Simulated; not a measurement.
# G0W0 on several functionals: BiPO4 (P2_1/m), part 2 of 2

How much of the starting functional survives in the G0W0 gap of BiPO4 (P2_1/m)?

G0W0 on several functionals, plane waves, PAW. Known limits of the many-body steps: not at the basis limit; no spin-orbit coupling; coarse k mesh.

So far. Step 2 (G0W0 on r2SCAN): The gap on the mesh goes from 4.50 eV to 5.82 eV, a correction of +1.32 eV. Between the two edge states, bare exchange in place of the xc potential would open the gap by 7.87 eV, and correlation takes back 6.55 eV.

In doubt: masses and optical values from hybrid runs of this build are listed as unsure (steps 3, 4), which bears on the screening that GW takes from such a start.

## Step 3: G0W0 on HSE06

One-shot GW remembers its start. Another functional's orbitals and levels show by how much.

This step: G0W0 on HSE06, plane waves, PAW; PAW set soft_1.

input.yaml reads:

```yaml
crystal:
  lattice:
    - [4.709, 0.0, 0.0]
    - [0.0, 7.073, 0.0]
    - [-0.5294454425, 0.0, 4.8421409029]
  atoms:
    - { symbol: Bi, position: [0.1649166619, 0.75, 0.1375081822] }
    - { symbol: Bi, position: [0.8350833381, 0.25, 0.8624918178] }
    - { symbol: P, position: [0.3079813141, 0.25, 0.3742077107] }
    - { symbol: P, position: [0.6920186859, 0.75, 0.6257922893] }
    - { symbol: O, position: [0.2369304934, 0.25, 0.6770108465] }
    - { symbol: O, position: [0.7630695066, 0.75, 0.3229891535] }
    - { symbol: O, position: [0.365178234, 0.75, 0.6061505741] }
    - { symbol: O, position: [0.634821766, 0.25, 0.3938494259] }
    - { symbol: O, position: [0.1753072584, 0.4203437256, 0.2096047843] }
    - { symbol: O, position: [0.8246927416, 0.9203437256, 0.7903952157] }
    - { symbol: O, position: [0.8246927416, 0.5796562744, 0.7903952157] }
    - { symbol: O, position: [0.1753072584, 0.0796562744, 0.2096047843] }
kpoints:
  mp_grid: { grid: [4, 2, 4] }
hamiltonian:
  xc: hse06
  pseudopotentials: { kind: paw, paw: { folder: soft_1 } }
scf:
  occupations: { method: fixed }
gw:
  n_empty_bands: 884
  ecut_chi: 180.0
  qp_bands: [v4, c4]
  qp_kpoints: band_edges
  screening: { model: contour_deformation }
```

Run with:

```sh
$ dft run input.yaml --threads 3 --pin off --max-ram 92160MiB --backend cuda --events-out ev --progress --plain --runs-dir out --devices 1 --max-vram 13GiB
```

Numbers of over 12 decimals in the logs are rounded to 6 here.

What it wrote:

```text
GPUs: using 1 of 1 available (devices: 1).
[...]
davidson cushion auto → on  (no smearing: the cushion is to keep the highest requested band from converging to the state above it; pin scf.eigensolver.cushion to override)
[...]
GPU FFT provider: cuFFT
GPU libraries: cuBLAS 13.8.2, cuFFT 12.4.0, cuSOLVER 12.3.4
Crystal: 12 atoms, lattice volume = 161.276 Å³
Basis set: ecut = 420 eV, 3135 PW (Γ)
Bands: 56, of which v1, the nominal top of the filled ones, is band 44 counted from 1 (43 counted from 0)
Symmetry: 4 space group operations
[...]
k-points: 20 of 32
[...]
GPU buffer pool allocated for 55296 grid points (all kernels)
[...]
SCF iter   1: F=—  HF=-30855.128823 eV  |F-HF|=—  |Δ(HF+E_count)|=         —  Δρ=9.28e-2  dr2=1.21e1  ethr=1.00e-1  ⟨swp⟩=5.3  Hψ=3735  notcnv=0
[...]
SCF iter   6: F=-30852.564654 eV  HF=-30852.565043 eV  |F-HF|=3.90e-4  |Δ(HF+E_count)|=   6.00e-5  Δρ=6.61e-4  dr2=5.82e-4  ethr=2.54e-6  ⟨swp⟩=3.6  Hψ=3106  notcnv=0
SCF 1 stopped early in 6 iterations: F = -30852.564654 eV  dr2 = 5.82e-4
[...]
GPU FFT provider: cuFFT
GPU libraries: cuBLAS 13.8.2, cuFFT 12.4.0, cuSOLVER 12.3.4
[...]
GPU buffer pool allocated for 55296 grid points (all kernels)
[...]
Frozen-core exchange: fock
[...]
Internal energy: -30859.111312 eV  (E = F + TS)
E sigma→0 (E₀):  -30859.111312 eV
Fermi energy:    5.682717 eV
[...]
--- Band table (eV; the first three rows and the last of 20) ---
  k-point 0: bands = [... 40 lower, 4.1982, 4.2471, 4.3379, 4.6835, 12.0133, 12.5450, 13.1764, 13.3677, ... 2 higher]
  k-point 1: bands = [... 40 lower, 4.4194, 4.5619, 4.6533, 4.6621, 11.8060, 12.3224, 12.7986, 12.8245, ... 2 higher]
  k-point 2: bands = [... 40 lower, 4.7328, 4.8851, 5.2789, 5.3837, 10.9335, 11.7666, 12.4812, 12.7694, ... 2 higher]
  k-point 19: bands = [... 40 lower, 4.9156, 4.9156, 5.1940, 5.1940, 11.9791, 11.9791, 12.3782, 12.3782, ... 2 higher]
  guard bands above this table: 6 of the run's 56 bands. The solve was not asked for them (output.publish_guard_bands: true or output.eigenvalues: true publishes all)
[...]
2    41      4.7328   -26.4305     4.2064   -21.8417  0.7890     4.3489     4.3504  root
     2    42      4.8851   -26.7174     4.1730   -22.1951  0.7905     4.5347     4.5358  root
     2    43      5.2789   -24.8969     2.7080   -21.7622  0.8076     4.8508     4.8522  root
     2    44      5.3837   -24.7146     2.7187   -21.5639  0.8074     4.9503     4.9517  root
     2    45     10.9335    -9.6912    -3.5388   -13.7305  0.8549    11.4355    11.4341  root
     2    46     11.7666   -10.1552    -3.6258   -14.3333  0.8485    12.3208    12.3189  root
     2    47     12.4812   -10.4940    -3.6554   -14.7386  0.8437    13.0728    13.0705  root
     2    48     12.7694   -10.3501    -3.8557   -14.8443  0.8403    13.4110    13.4080  root
[...]
19    45     11.9791   -10.4862    -3.6182   -14.7021  0.8462    12.5792    12.5769  root
    19    46     11.9791   -10.4862    -3.6182   -14.7021  0.8462    12.5792    12.5769  root
    19    47     12.3782   -11.0584    -3.6988   -15.4100  0.8414    13.0340    13.0311  root
    19    48     12.3782   -11.0584    -3.6988   -15.4100  0.8414    13.0340    13.0311  root
[key lines of the parts left out:]
Free energy (F): -30859.111312 eV
```

The job ended after 4.9 min (1 × NVIDIA H100 80GB HBM3 (shared by 6 runs) with 3 threads of AMD EPYC 7R13 (Zen 3), shared host; peak memory 4.6 GiB).

This step gave:

| Quantity | Value |
| --- | --- |
| bands summed | 928 |
| RPA ε∞ on this mesh (eigenvalues) | 3.068, 3.301, 3.428 |
| plane waves in the screening matrix | 883 |
| q-points in the mesh | 32 |
| G0W0 gap on the mesh | 6.181 eV |
| k of the valence top | 0, -0.5, -0.5 |
| k of the conduction bottom | 0, 0, -0.5 |
| starting gap on the mesh | 5.251 eV |
| Z at the valence top | 0.8104 |
| Z at the conduction bottom | 0.8549 |
| least direct G0W0 gap on the computed points | 6.482 eV |

Against the run with 4×2×4 mesh, 884 empty bands, screening to 180 eV, PAW set soft_1 files on r2SCAN, the gap moves by +0.36 eV, while the start moved by +0.75 eV.

## Step 4: G0W0 on PBE0

This step: G0W0 on PBE0, plane waves, PAW; PAW set soft_1.

Edit input.yaml of step 3 so:

```diff
@@ -21,3 +21,3 @@
 hamiltonian:
-  xc: hse06
+  xc: pbe0
   pseudopotentials: { kind: paw, paw: { folder: soft_1 } }
```

What it wrote:

```text
GPUs: using 1 of 1 available (devices: 1).
[...]
GPU FFT provider: cuFFT
GPU libraries: cuBLAS 13.8.2, cuFFT 12.4.0, cuSOLVER 12.3.4
Crystal: 12 atoms, lattice volume = 161.276 Å³
Basis set: ecut = 420 eV, 3135 PW (Γ)
Bands: 56, of which v1, the nominal top of the filled ones, is band 44 counted from 1 (43 counted from 0)
Symmetry: 4 space group operations
[...]
k-points: 20 of 32
[...]
2    47     12.8452   -10.4653    -3.5553   -14.3435  0.8526    13.1687    13.1681  root
     2    48     13.1406   -10.3273    -3.7476   -14.4450  0.8497    13.5115    13.5107  root
[...]
19    45     12.3422   -10.4611    -3.5220   -14.3125  0.8548    12.6721    12.6715  root
    19    46     12.3422   -10.4611    -3.5220   -14.3125  0.8548    12.6721    12.6715  root
    19    47     12.7465   -11.0380    -3.5975   -15.0190  0.8505    13.1308    13.1300  root
    19    48     12.7465   -11.0380    -3.5975   -15.0190  0.8505    13.1308    13.1300  root
[key lines of the parts left out:]
Free energy (F): -30854.022781 eV
Fermi energy:    5.307409 eV
```

It took 5.4 min on 1 × NVIDIA H100 80GB HBM3 (shared by 6 runs) with 3 threads; peak memory 4.6 GiB; 7.2 min of CPU time.

Numbers from this step:

| Item | Value |
| --- | --- |
| bands summed | 928 |
| RPA ε∞ on this mesh (eigenvalues) | 2.932, 3.129, 3.260 |
| plane waves in the screening matrix | 883 |
| G0W0 gap on the mesh | 6.381 eV |
| k of the valence top | 0, -0.5, -0.5 |
| k of the conduction bottom | 0, 0, -0.5 |
| starting gap on the mesh | 5.970 eV |
| least direct G0W0 gap on the computed points | 6.687 eV |

Against the run with 4×2×4 mesh, 884 empty bands, screening to 180 eV, PAW set soft_1 files on HSE06, the gap moves by +0.20 eV, while the start moved by +0.72 eV.

## Step 5: Side by side

All on the 4×2×4 mesh with 884 empty bands and screening to 180 eV. Times are wall times on 1 × NVIDIA H100 80GB HBM3 (shared by 6 runs) with 3 threads of AMD EPYC 7R13 (Zen 3), shared host, good to a factor of about two.

```csv
start,starting gap (eV),shift (eV),G0W0 gap (eV),RPA ε∞ (harmonic mean),"Z (valence, conduction)",time
r2SCAN,4.50,+1.32,5.82,3.58,"0.79, 0.84",2 min
HSE06,5.25,+0.93,6.18,3.26,"0.81, 0.85",4.9 min
PBE0,5.97,+0.41,6.38,3.10,"0.82, 0.86",5.4 min
```

How the two edges are built up, in eV (the quasiparticle level is the starting level plus Σx plus Σc less Vxc):

| run | edge | start | Σx | Σc | Vxc | Z | QP |
| --- | --- | --- | --- | --- | --- | --- | --- |
| r2SCAN | valence top | 6.24 | -25.05 | 2.93 | -21.39 | 0.79 | 5.50 |
| r2SCAN | conduction bottom | 10.74 | -9.84 | -3.62 | -14.05 | 0.84 | 11.33 |
| HSE06 | valence top | 5.68 | -24.89 | 2.60 | -21.86 | 0.81 | 5.25 |
| HSE06 | conduction bottom | 10.93 | -9.69 | -3.54 | -13.73 | 0.85 | 11.43 |
| PBE0 | valence top | 5.31 | -24.89 | 2.49 | -22.24 | 0.82 | 5.14 |
| PBE0 | conduction bottom | 11.28 | -9.68 | -3.45 | -13.37 | 0.86 | 11.52 |

For a hybrid start, Vxc holds its share of exact exchange.

## Step 6: Outcome

```yaml
g0w0_r2scan: 5.82 eV (start 4.50 eV)
g0w0_hse06: 6.18 eV (start 5.25 eV)
g0w0_pbe0: 6.38 eV (start 5.97 eV)
known_limits: not at the basis limit; no spin-orbit coupling; coarse k mesh
```

What this shows: The starting gaps span 1.47 eV and the G0W0 gaps 0.56 eV. Between r2SCAN and PBE0, 0.56 eV of the 1.47 eV survives, 38 %. PBE0 screens less than r2SCAN (ε∞ 3.10 against 3.58). Of the 0.56 eV by which its G0W0 gap is higher, the correlation part gives +0.61 eV, and exchange with the one-particle terms, which follow the orbitals, −0.05 eV. The smallest correction, +0.41 eV, is on PBE0, the start nearest to reproducing itself. Bands and cutoff are finite, so the gap is not at the basis limit. The miss can reach some tenths of an eV and take either sign; the mesh is an error of its own. The 4×2×4 mesh is coarse for this cell (its supercell is 14 Å along the shortest edge). The RPA ε∞ on it, from the r2SCAN start, is 3.36, 3.65 and 3.77; such meshes misread the long-range screening, most where the gap is narrow. Where an edge is built on 6p states of lead, bismuth or thallium, scalar-relativistic gaps usually stand too wide, by a few tenths to over one eV. The many-body steps are scalar-relativistic: spin-orbit coupling is not in them.

[Paths, hosts, dates, memory and timing lines, banners, echoed tables and standing remarks are left out of the program output.]

[Logs are printed without paths, hosts, clocks, repeated set-up lines and the standing remarks that a program may print on its own settings, such as how far it seeks lower states.]

[Runs of the session that timed out or met a known fault of the program may be left out.]

[Cells called generated may have been cut or substituted from an entry of the Crystallography Open Database or the Materials Project.]

[Hosts, paths, dates, database ids (printed as entryN), source tags and the programs' standing remarks are cut or masked in the printed files.]
